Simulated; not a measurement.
**Magnetic state of CeN from several starts**

Aim: find out whether CeN carries moments, and which collinear order costs least.

Program: an electronic-structure code. Level of theory: PBEsol with U = 4.8 eV on Ce f; plane-wave spin-polarised DFT, collinear, default PAW files, self-consistent single point. Results are calculated unless marked as measured.

The database entry behind the starting cell differs from later determinations by our own check (0.1 to 0.3 % short, probably kX units), so it need not match the best structure at ambient conditions.

## 1. The structure

The structure is cubic, space group Fm-3m (No. 225). The conventional cell has a = 5.011 Å, b = 5.011 Å, c = 5.011 Å, α = 90.00°, β = 90.00°, γ = 90.00°. Ce has 6 N at 2.51 Å nearest. Nearest to N lie 6 Ce at 2.51 Å. Farther neighbours and most contacts between anions are not listed.

## 2. Start 1: ferro +

The first start has every moment pointing the same way.

Contents of input.yaml:

```yaml
crystal:
  lattice:
    - [0.0, 2.5055, 2.5055]
    - [2.5055, 0.0, 2.5055]
    - [2.5055, 2.5055, 0.0]
  atoms:
    - { symbol: Ce, position: [0.0, 0.0, 0.0], spin: 1.0 }
    - { symbol: "N", position: [0.5, 0.5, 0.5] }
magnetization:
  spin_polarized: true
kpoints:
  mp_grid: { grid: [8, 8, 8] }
hamiltonian:
  xc: pbesol
  hubbard: { sites: [{ species: Ce, l: f, u_eff: 4.8 }] }
scf:
  occupations: { method: fermi_dirac, width: 0.1 }
checkpoint:
  write: ground.run
  compress: false
  write_wavefunctions: false
  write_every: 100000
```

On the command line:

```sh
$ dft run input.yaml --threads 4 --pin off --max-ram 8192MiB --backend cpu --events-out ev --progress --plain --runs-dir out
```

The runs that follow: start 2: antiferro q=(0,0,1/2) +−; run 3 (antiferro q=(0,1/2,1/2) +−); the states side by side; check by the couplings. Settings of the main run: cutoff 420 eV, 8×8×8 k-mesh, Fermi-Dirac occupations, smearing width 0.1 eV.

In doubt: a part-filled 4f shell, where there is one, can sit in one of many states (in some of the runs), so energies may not be the lowest and differences between runs may mislead; couplings from runs with rigid moments are approximate, which bears on exchange couplings and what follows from them; derivatives with an open 4f shell can jump between states (in some of the runs), which bears on exchange couplings and what follows from them.

What does the calculation give for the largest site moment in that state?

Of the runs that finished, the antiferromagnetic state from the start «antiferro q=(0,1/2,1/2) +−» lies lowest, with moments up to 0.834 μB, 0.80 meV a magnetic atom below the next, another antiferromagnetic state. The two lowest states lie so close that the mesh, the functional or spin–orbit coupling could swap them. The moments on Ce change by no more than 2 % between the orders, so they keep their size.

```
lowest state found                : antiferromagnetic (started as antiferro q=(0,1/2,1/2) +−)
largest site moment in that state : 0.834 μB
net moment a cell in that state   : 0 μB
next state                        : antiferromagnetic, 0.799 meV a magnetic atom higher
```

A coupling run on the lowest state with moments reads a negative rotation (-1.5 meV a cell at q = (0.44, 0.00, 0.44) of its cell, a point of a coarse mesh), so another order, collinear or not, may lie lower; for orders in the ranking the self-consistent energies outweigh this reading. The couplings rank the orders as the self-consistent runs do; the largest miss is 2.66 meV, on an order at 3.23 meV. These are free energies at a smearing of 0.1 eV; extrapolated to zero width the step to the next state is 0.645 meV a magnetic atom.

Measured cost of this study's runs, whether or not they are used above (PBEsol+U, spin-polarised, CeN, k-mesh 8×8×8, cutoff 420 eV), all on 4 threads of Arm Neoverse V1, shared host:

| run | atoms | runs | wall time |
| --- | --- | --- | --- |
| SCF | 2 | 1 | 5.8 s |
| SCF | 4 | 2 | 36 s each |
| SCF, exchange couplings and bands, from a saved state | 4 | 1 | 16 s |

Each time is that of one step. Some steps read the files of earlier runs, which need not all be listed here.

[Logs and program files are shortened in this print: banners, set-up blocks, solver, clock and traceback lines can be left out without a mark of their own.]

[Logs are printed without paths, hosts, clocks, repeated set-up lines and the standing remarks that a program may print on its own settings, such as how far it seeks lower states.]

[Hosts, paths, dates, database ids (printed as entryN), source tags and the programs' standing remarks are cut or masked in the printed files.]

[Where a cell is said to come from a database of computed structures, the database is the Materials Project.]
